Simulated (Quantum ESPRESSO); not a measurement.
# BN (P6_3/mmc): functionals and potentials for phonons, part 2 of 4

Wanted: the same phonon run on BN (P6_3/mmc) at several levels.

Quantum ESPRESSO 7.5; DFT LDA, scalar-relativistic, plane waves, PseudoDojo norm-conserving pseudopotentials.

So far. Step 2 (A first look): A gap of 4.3 eV opens on this mesh, so the crystal is taken as an insulator; the start stands at -2.9 GPa. Step 4 (Ground state): The cell stands at -0.0057 GPa, close enough for phonons.

The database entry behind the starting cell differs from later determinations by our own check (about 0.3 % short, minor phase), so it need not match the best structure at ambient conditions.

### Step 5. Zone-centre response

At q = 0 one unit cell holds all displacements; symmetry groups them into irreducible representations that are solved one by one. The response to a field gives ε∞ and the Born charges, which polar modes need.

Contents of ph.in:

```
phonons
&inputph
   prefix = 'x'
   outdir = './tmp'
   fildyn = 'g.dyn'
   tr2_ph = 1.0d-18
   epsil = .true.
/
0.000000000000 0.000000000000 0.000000000000
```

On the command line:

```sh
OMP_NUM_THREADS=1 mpirun -n 4 ph.x -nk 4 -in ph.in > ph.out
```

What it wrote:

```text
[banners, grids, parts of the stress and lines that vanish by symmetry left out]
[banner, memory and clock lines left out]
Program PHONON v.7.5

     ./tmp/x.save/

     IMPORTANT: XC functional enforced from input :
     Exchange-correlation= PW
                           (   1   4   0   0   0   0   0)
     Any further DFT definition will be discarded
     Please, verify this is what you really want

     G-vector sticks info

     Reading collected, re-writing distributed wavefunctions in ./tmp/

     Number and degeneracy of irreps per q-point
       N         xq(1)         xq(2)         xq(3)   N irreps
       1   0.000000000   0.000000000   0.000000000       8
        1   1   2   2   1   1   2   2

     Calculation of q =    0.0000000   0.0000000   0.0000000

     phonons

     bravais-lattice index     =            4
     lattice parameter (alat)  =       4.7037  a.u.
     unit-cell volume          =     234.6676 (a.u.)^3
     number of atoms/cell      =            4
     number of atomic types    =            2
     kinetic-energy cut-off    =      84.0000  Ry
     charge density cut-off    =     336.0000  Ry
     convergence threshold     =      1.0E-18
     beta                      =       0.7000
     number of iterations used =            4
     Exchange-correlation= PW
                           (   1   4   0   0   0   0   0)

     celldm(1)=    4.70366  celldm(2)=    0.00000  celldm(3)=    2.60384
     celldm(4)=    0.00000  celldm(5)=    0.00000  celldm(6)=    0.00000

     crystal axes: (cart. coord. in units of alat)
               a(1) = (  1.0000  0.0000  0.0000 )
               a(2) = ( -0.5000  0.8660  0.0000 )
               a(3) = (  0.0000  0.0000  2.6038 )

     reciprocal axes: (cart. coord. in units 2 pi/alat)
               b(1) = (  1.0000  0.5774 -0.0000 )
               b(2) = (  0.0000  1.1547  0.0000 )
               b(3) = (  0.0000 -0.0000  0.3840 )

     Atoms inside the unit cell:

     Cartesian axes

     site n.  atom      mass           positions (alat units)
        1  B      10.8100   tau(    1) = (   -0.00000    0.57735    0.65096  )
        2  B      10.8100   tau(    2) = (    0.50000    0.28868    1.95288  )
        3  N      14.0070   tau(    3) = (   -0.00000    0.57735    1.95288  )
        4  N      14.0070   tau(    4) = (    0.50000    0.28868    0.65096  )

     Computing dynamical matrix for
                    q = (   0.0000000   0.0000000   0.0000000 )

     25 Sym.Ops. (with q -> -q+G )

     G cutoff =  188.3008  (  24377 G-vectors)     FFT grid: ( 27, 27, 72)
     number of k points=    36
                       cart. coord. in units 2pi/alat
        k(    1) = (   0.0000000   0.0000000   0.0000000), wk =   0.0061728
        k(    2) = (   0.0000000   0.0000000   0.0960122), wk =   0.0123457
        k(    3) = (   0.0000000   0.0000000  -0.1920244), wk =   0.0061728
        [... further k-points left out ...]

     PseudoPot. # 1 for B  read from file:
     ./pseudo/B.upf
     Pseudo is Norm-conserving + core correction, Zval =  3.0
     Using radial grid of 1498 points,  4 beta functions with:
                l(1) =   0
                l(2) =   0
                l(3) =   1
                l(4) =   1

     PseudoPot. # 2 for N  read from file:
     ./pseudo/N.upf
     Pseudo is Norm-conserving + core correction, Zval =  5.0
     Using radial grid of 1058 points,  4 beta functions with:
                l(1) =   0
                l(2) =   0
                l(3) =   1
                l(4) =   1

     Mode symmetry, D_6h(6/mmm) point group:

     Electric field:
     Dielectric constant
     Born effective charges as d Force / d E

     Atomic displacements:
     There are    8 irreducible representations

     Representation     1      1 modes -  To be done

     Representation     2      1 modes -  To be done

     Representation     3      2 modes -  To be done

     Representation     4      2 modes -  To be done

     Representation     5      1 modes -  To be done

     Representation     6      1 modes -  To be done

     Representation     7      2 modes -  To be done

     Representation     8      2 modes -  To be done

     Alpha used in Ewald sum =   2.8000

     Electric Fields Calculation

      iter #   1   av.it.:   6.6
      thresh= 1.000E-02 alpha_mix =  0.700 |ddv_scf|^2 =  5.056E-07

      iter #   2   av.it.:  10.6
      thresh= 7.110E-05 alpha_mix =  0.700 |ddv_scf|^2 =  2.053E-08

      iter #   3   av.it.:   9.9
      thresh= 1.433E-05 alpha_mix =  0.700 |ddv_scf|^2 =  1.140E-10

      iter #   4   av.it.:  11.2
      thresh= 1.068E-06 alpha_mix =  0.700 |ddv_scf|^2 =  3.915E-12

      iter #   5   av.it.:  10.9
      thresh= 1.979E-07 alpha_mix =  0.700 |ddv_scf|^2 =  2.625E-14

      iter #   6   av.it.:  11.5
      thresh= 1.620E-08 alpha_mix =  0.700 |ddv_scf|^2 =  6.240E-16

      iter #   7   av.it.:  11.9
      thresh= 2.498E-09 alpha_mix =  0.700 |ddv_scf|^2 =  2.727E-18

      iter #   8   av.it.:  11.8
      thresh= 1.651E-10 alpha_mix =  0.700 |ddv_scf|^2 =  2.406E-20

     End of electric fields calculation

          Dielectric constant in cartesian axis

          (       4.846418590       0.000000000       0.000000000 )
          (      -0.000000000       4.846418590       0.000000000 )
          (      -0.000000000       0.000000000       2.847683499 )

          Effective charges (d Force / dE) in cartesian axis without acoustic sum rule applied (asr)

           atom    1  B     Mean Z*:        2.07132
      Ex  (        2.69737       -0.00000       -0.00000 )
      Ey  (       -0.00000        2.69737        0.00000 )
      Ez  (        0.00000        0.00000        0.81922 )
           atom    2  B     Mean Z*:        2.07132
      Ex  (        2.69737       -0.00000        0.00000 )
      Ey  (       -0.00000        2.69737       -0.00000 )
      Ez  (       -0.00000        0.00000        0.81922 )
           atom    3  N     Mean Z*:       -2.07126
      Ex  (       -2.69740        0.00000        0.00000 )
      Ey  (        0.00000       -2.69740       -0.00000 )
      Ez  (        0.00000       -0.00000       -0.81898 )
           atom    4  N     Mean Z*:       -2.07126
      Ex  (       -2.69740        0.00000       -0.00000 )
      Ey  (        0.00000       -2.69740       -0.00000 )
      Ez  (       -0.00000        0.00000       -0.81898 )

          Effective charges Sum: Mean:        0.00013
             -0.00005        0.00000        0.00000
              0.00000       -0.00005        0.00000
             -0.00000       -0.00000        0.00048

          Effective charges (d Force / dE) in cartesian axis with asr applied:
           atom    1  B     Mean Z*:        2.07129
      E*x (        2.69738       -0.00000        0.00000 )
      E*y (       -0.00000        2.69738        0.00000 )
      E*z (        0.00000        0.00000        0.81910 )
           atom    2  B     Mean Z*:        2.07129
      E*x (        2.69738       -0.00000        0.00000 )
      E*y (       -0.00000        2.69738        0.00000 )
      E*z (       -0.00000        0.00000        0.81910 )
           atom    3  N     Mean Z*:       -2.07129
      E*x (       -2.69738        0.00000        0.00000 )
      E*y (        0.00000       -2.69738       -0.00000 )
      E*z (        0.00000       -0.00000       -0.81910 )
           atom    4  N     Mean Z*:       -2.07129
      E*x (       -2.69738        0.00000       -0.00000 )
      E*y (        0.00000       -2.69738       -0.00000 )
      E*z (       -0.00000        0.00000       -0.81910 )

     Representation #   1 mode #   1

     Self-consistent Calculation

      iter #   1   av.it.:   6.2
      thresh= 1.000E-02 alpha_mix =  0.700 |ddv_scf|^2 =  3.222E-05

      iter #   2   av.it.:   9.5
      thresh= 5.676E-04 alpha_mix =  0.700 |ddv_scf|^2 =  3.781E-05

      iter #   3   av.it.:   8.8
      thresh= 6.149E-04 alpha_mix =  0.700 |ddv_scf|^2 =  4.974E-10

      iter #   4   av.it.:   9.4
      thresh= 2.230E-06 alpha_mix =  0.700 |ddv_scf|^2 =  1.454E-11

      iter #   5   av.it.:   9.6
      thresh= 3.813E-07 alpha_mix =  0.700 |ddv_scf|^2 =  1.211E-13

      iter #   6   av.it.:   9.2
      thresh= 3.480E-08 alpha_mix =  0.700 |ddv_scf|^2 =  3.461E-16

[...]
End of self-consistent calculation

     Convergence has been achieved

     Representation #   2 mode #   2

     Self-consistent Calculation

[...]
End of self-consistent calculation

     Convergence has been achieved

     Representation #   3 modes #   3   4

     Self-consistent Calculation

[...]
End of self-consistent calculation

     Convergence has been achieved

     Representation #   4 modes #   5   6

     Self-consistent Calculation

[...]
End of self-consistent calculation

     Convergence has been achieved

     Representation #   5 mode #   7

     Self-consistent Calculation

[...]
End of self-consistent calculation

     Convergence has been achieved

     Representation #   6 mode #   8

     Self-consistent Calculation

[...]
End of self-consistent calculation

     Convergence has been achieved

     Representation #   7 modes #   9  10

     Self-consistent Calculation

[...]
iter #   7   av.it.:  11.2
      thresh= 1.494E-10 alpha_mix =  0.700 |ddv_scf|^2 =  1.605E-19

     End of self-consistent calculation

     Convergence has been achieved

     Representation #   8 modes #  11  12

     Self-consistent Calculation

      iter #   1   av.it.:   5.7
      thresh= 1.000E-02 alpha_mix =  0.700 |ddv_scf|^2 =  1.722E-08

      iter #   2   av.it.:  11.2
      thresh= 1.312E-05 alpha_mix =  0.700 |ddv_scf|^2 =  2.085E-10

      iter #   3   av.it.:  11.0
      thresh= 1.444E-06 alpha_mix =  0.700 |ddv_scf|^2 =  7.709E-12

      iter #   4   av.it.:  11.0
      thresh= 2.776E-07 alpha_mix =  0.700 |ddv_scf|^2 =  1.484E-13

      iter #   5   av.it.:  10.8
      thresh= 3.852E-08 alpha_mix =  0.700 |ddv_scf|^2 =  2.510E-16

      iter #   6   av.it.:  11.5
      thresh= 1.584E-09 alpha_mix =  0.700 |ddv_scf|^2 =  5.970E-19

     End of self-consistent calculation

     Convergence has been achieved

     Number of q in the star =    1
     List of q in the star:
          1   0.000000000   0.000000000   0.000000000

          Dielectric constant in cartesian axis

          (       4.846418590       0.000000000       0.000000000 )
          (      -0.000000000       4.846418590       0.000000000 )
          (      -0.000000000       0.000000000       2.847683499 )

          Effective charges (d Force / dE) in cartesian axis without acoustic sum rule applied (asr)

           atom    1  B     Mean Z*:        2.07132
      Ex  (        2.69737       -0.00000       -0.00000 )
      Ey  (       -0.00000        2.69737        0.00000 )
      Ez  (        0.00000        0.00000        0.81922 )
           atom    2  B     Mean Z*:        2.07132
      Ex  (        2.69737       -0.00000        0.00000 )
      Ey  (       -0.00000        2.69737       -0.00000 )
      Ez  (       -0.00000        0.00000        0.81922 )
           atom    3  N     Mean Z*:       -2.07126
      Ex  (       -2.69740        0.00000        0.00000 )
      Ey  (        0.00000       -2.69740       -0.00000 )
      Ez  (        0.00000       -0.00000       -0.81898 )
           atom    4  N     Mean Z*:       -2.07126
      Ex  (       -2.69740        0.00000       -0.00000 )
      Ey  (        0.00000       -2.69740       -0.00000 )
      Ez  (       -0.00000        0.00000       -0.81898 )

          Effective charges Sum: Mean:        0.00013
             -0.00005        0.00000        0.00000
              0.00000       -0.00005        0.00000
             -0.00000       -0.00000        0.00048

          Effective charges (d Force / dE) in cartesian axis with asr applied:
           atom    1  B     Mean Z*:        2.07129
      E*x (        2.69738       -0.00000        0.00000 )
      E*y (       -0.00000        2.69738        0.00000 )
      E*z (        0.00000        0.00000        0.81910 )
           atom    2  B     Mean Z*:        2.07129
      E*x (        2.69738       -0.00000        0.00000 )
      E*y (       -0.00000        2.69738        0.00000 )
      E*z (       -0.00000        0.00000        0.81910 )
           atom    3  N     Mean Z*:       -2.07129
      E*x (       -2.69738        0.00000        0.00000 )
      E*y (        0.00000       -2.69738       -0.00000 )
      E*z (        0.00000       -0.00000       -0.81910 )
           atom    4  N     Mean Z*:       -2.07129
      E*x (       -2.69738        0.00000       -0.00000 )
      E*y (        0.00000       -2.69738       -0.00000 )
      E*z (       -0.00000        0.00000       -0.81910 )

     Diagonalizing the dynamical matrix

     q = (    0.000000000   0.000000000   0.000000000 )

 **************************************************************************
     freq (    1) =      -0.076980 [THz] =      -2.567764 [cm-1]
     freq (    2) =      -0.076980 [THz] =      -2.567764 [cm-1]
     freq (    3) =      -0.057343 [THz] =      -1.912747 [cm-1]
     freq (    4) =       1.513665 [THz] =      50.490439 [cm-1]
     freq (    5) =       1.513665 [THz] =      50.490439 [cm-1]
     freq (    6) =       3.425727 [THz] =     114.269964 [cm-1]
     freq (    7) =      22.669829 [THz] =     756.184105 [cm-1]
     freq (    8) =      24.503072 [THz] =     817.334515 [cm-1]
     freq (    9) =      41.551158 [THz] =    1385.997428 [cm-1]
     freq (   10) =      41.551158 [THz] =    1385.997428 [cm-1]
     freq (   11) =      41.552084 [THz] =    1386.028319 [cm-1]
     freq (   12) =      41.552084 [THz] =    1386.028319 [cm-1]
 **************************************************************************

     Mode symmetry, D_6h(6/mmm) point group:

     freq (   1-   2) =         -2.6  [cm-1]   --> E_1u            I
     freq (   3-   3) =         -1.9  [cm-1]   --> A_2u            I
     freq (   4-   5) =         50.5  [cm-1]   --> E_2g            R
     freq (   6-   6) =        114.3  [cm-1]   --> B_1g
     freq (   7-   7) =        756.2  [cm-1]   --> A_2u            I
     freq (   8-   8) =        817.3  [cm-1]   --> B_1g
     freq (   9-  10) =       1386.0  [cm-1]   --> E_2g            R
     freq (  11-  12) =       1386.0  [cm-1]   --> E_1u            I
```

It took 4.3 min on 4 MPI ranks of Arm Neoverse N1, shared host.

Numbers from this step:

- miss of the charge sum rule: 4.80e-4 e
- largest acoustic frequency at the zone centre before the sum rule: -2.57 cm⁻¹
- highest optical zone-centre mode (no LO-TO term): 1386 cm⁻¹
- lowest optical zone-centre mode: 50.49 cm⁻¹
- mean high-frequency dielectric constant: 4.180
- largest Born charge in size (third of the trace): 2.071 e

Born charge (rows field, columns displacement), before the sum rule (e), principal values of the symmetric part by kind of site:

| atom | atoms with these values | low | middle | high | mean |
| --- | --- | --- | --- | --- | --- |
| B1 | 2 | 0.82 | 2.70 | 2.70 | 2.07 |
| N3 | 2 | -2.70 | -2.70 | -0.82 | -2.07 |

In full for N3:

```
-2.70  0.00  0.00
 0.00 -2.70  0.00
 0.00  0.00 -0.82
```

High-frequency dielectric tensor:

```
4.85 0.00 0.00
0.00 4.85 0.00
0.00 0.00 2.85
```

The acoustic modes at Γ come out as far as 2.6 cm⁻¹ from zero, where they should vanish, a small numerical error; the Born charges miss their sum rule by 4.8e-4 e, which is good.

### Step 6. Modes with the sum rule

A rigid shift of the crystal must cost nothing, but grids and finite bases break this; the acoustic sum rule is imposed before the matrix is diagonalised again. With Born charges the intensities follow, and the static dielectric tensor.

Contents of dynmat.in:

```
&input
   fildyn = 'g.dyn'
   asr = 'crystal'
   fileig = 'dynmat.eig'
   lperm = .true.
/
```

On the command line:

```sh
dynmat.x -in dynmat.in > dynmat.out
```

What it wrote:

```text
[banner, memory and clock lines left out]
Program DYNMAT v.7.5

     Reading Dynamical Matrix from file g.dyn
     ...Force constants read
     ...epsilon and Z* read
     Acoustic Sum Rule: || Z*(ASR) - Z*(orig)|| =    2.438189E-04
     Acoustic Sum Rule: ||dyn(ASR) - dyn(orig)||=    1.439561E-05
     A direction for q was not specified:TO-LO splitting will be absent

     Polarizability (A^3 units)
     multiply by 0.485423 for Clausius-Mossotti correction
        10.643960   -0.000000   -0.000000
         0.000000   10.643960    0.000000
         0.000000    0.000000    5.112982

     IR activities are in (D/A)^2/amu units

# mode   [cm-1]    [THz]      IR
    1     -0.00   -0.0000    0.0000
    2      0.00    0.0000    0.0000
    3      0.00    0.0000    0.0000
    4     50.49    1.5137    0.0000
    5     50.49    1.5137    0.0000
    6    114.27    3.4257    0.0000
    7    756.18   22.6698    5.0740
    8    817.33   24.5031    0.0000
    9   1386.00   41.5512    0.0000
   10   1386.00   41.5512    0.0000
   11   1386.03   41.5521   55.0253
   12   1386.03   41.5521   55.0253

Electronic dielectric permittivity tensor (relative, adimensional)
         4.846419   -0.000000   -0.000000
         0.000000    4.846419    0.000000
         0.000000    0.000000    2.847683

 ... with zone-center polar mode contributions
         6.603191    0.000000    0.000000
         0.000000    6.603191    0.000000
         0.000000    0.000000    3.391930

[end of the log left out, with the tail of the file of modes that dynmat.x writes under the same name]
```

Wall time 0.49 s (1 thread).

Numbers from this step:

| Property | Result |
| --- | --- |
| mean static dielectric constant | 5.533 |

Unit eigenvectors of the mass-weighted matrix after the sum rule; no LO-TO term. Modes at Γ, with each element's share of the kinetic energy:

| mode | frequency (cm⁻¹) | B % | N % |
| --- | --- | --- | --- |
| 1 | 0.0 | 44 | 56 |
| 2 | 0.0 | 44 | 56 |
| 3 | 0.0 | 44 | 56 |
| 4 | 50.5 | 44 | 56 |
| 5 | 50.5 | 44 | 56 |
| 6 | 114.3 | 44 | 56 |
| 7 | 756.2 | 56 | 44 |
| 8 | 817.3 | 56 | 44 |
| 9 | 1386.0 | 56 | 44 |
| 10 | 1386.0 | 56 | 44 |
| 11 | 1386.0 | 56 | 44 |
| 12 | 1386.0 | 56 | 44 |

Displacements in mode 5 (50.5 cm⁻¹), the largest set to 1:
```
B1  -0.29 -1.00  0.00
B2   0.29  1.00  0.00
N3   0.29  1.00  0.00
N4  -0.29 -1.00  0.00
```

Displacements in mode 12 (1386.0 cm⁻¹), the largest set to 1:
```
B1  -0.21  1.00  0.00
B2  -0.21  1.00  0.00
N3   0.17 -0.77  0.00
N4   0.17 -0.77  0.00
```

Degenerate modes summed, no LO-TO term. Lines of the infrared spectrum (strongest = 100):

| position (cm⁻¹) | lines merged | IR intensity, relative |
| --- | --- | --- |
| 50 | 2 | 0.0 |
| 114 | 1 | 0.0 |
| 756 | 1 | 4.6 |
| 817 | 1 | 0.0 |
| 1386 | 4 | 100 |

Static dielectric tensor (ions relaxed, fixed cell):

```
6.60 0.00 0.00
0.00 6.60 0.00
0.00 0.00 3.39
```

The rule moves no optical mode by more than 0.1 cm⁻¹.

### Step 7. Modes along a direction of q (1 0 0)

A longitudinal polar mode sets up a macroscopic field that stiffens it; the term hangs on the direction from which q goes to zero.

Contents of dynmat.in:

```
&input
   fildyn = 'g.dyn'
   asr = 'crystal'
   fileig = 'dynmat.eig'
   q(1) = 1.0
   q(2) = 0.0
   q(3) = 0.0
/
```

On the command line:

```sh
dynmat.x -in dynmat.in > dynmat.out
```

What it wrote:

```text
[banner, memory and clock lines left out]
Program DYNMAT v.7.5

     Reading Dynamical Matrix from file g.dyn
     ...Force constants read
     ...epsilon and Z* read
     Acoustic Sum Rule: || Z*(ASR) - Z*(orig)|| =    2.438189E-04
     Acoustic Sum Rule: ||dyn(ASR) - dyn(orig)||=    1.439561E-05

     Polarizability (A^3 units)
     multiply by 0.485423 for Clausius-Mossotti correction
        10.643960   -0.000000   -0.000000
         0.000000   10.643960    0.000000
         0.000000    0.000000    5.112982

     IR activities are in (D/A)^2/amu units

# mode   [cm-1]    [THz]      IR
    1     -0.00   -0.0000    0.0000
    2     -0.00   -0.0000    0.0000
    3      0.00    0.0000    0.0000
    4     50.49    1.5137    0.0000
    5     50.49    1.5137    0.0000
    6    114.27    3.4257    0.0000
    7    756.18   22.6698    5.0740
    8    817.33   24.5031    0.0000
    9   1386.00   41.5512    0.0000
   10   1386.00   41.5512    0.0000
   11   1386.03   41.5521   55.0253
   12   1617.85   48.5019   55.0253

[end of the log left out, with the tail of the file of modes that dynmat.x writes under the same name]
```

Elapsed: 0.48 s, on 1 thread.

Read from the output:

- highest mode moved by the LO-TO term: 1618 cm⁻¹

Zone-centre frequencies as printed; negative means imaginary. Modes:

| mode | frequency (cm⁻¹) |
| --- | --- |
| 1 | 0 |
| 2 | 0 |
| 3 | 0 |
| 4 | 50.49 |
| 5 | 50.49 |
| 6 | 114.3 |
| 7 | 756.2 |
| 8 | 817.3 |
| 9 | 1386 |
| 10 | 1386 |
| 11 | 1386 |
| 12 | 1618 |

The field moves one mode, from 1386 to 1618 cm⁻¹; the others stay.

(Part 2 of 4 ends here.)

[Host names and launcher messages were left out of these logs when they were recorded.]

[Logs are printed without paths, hosts, clocks, repeated set-up lines and the standing remarks that a program may print on its own settings, such as how far it seeks lower states.]

[Hosts, paths, dates, database ids (printed as entryN), source tags and the programs' standing remarks are cut or masked in the printed files.]
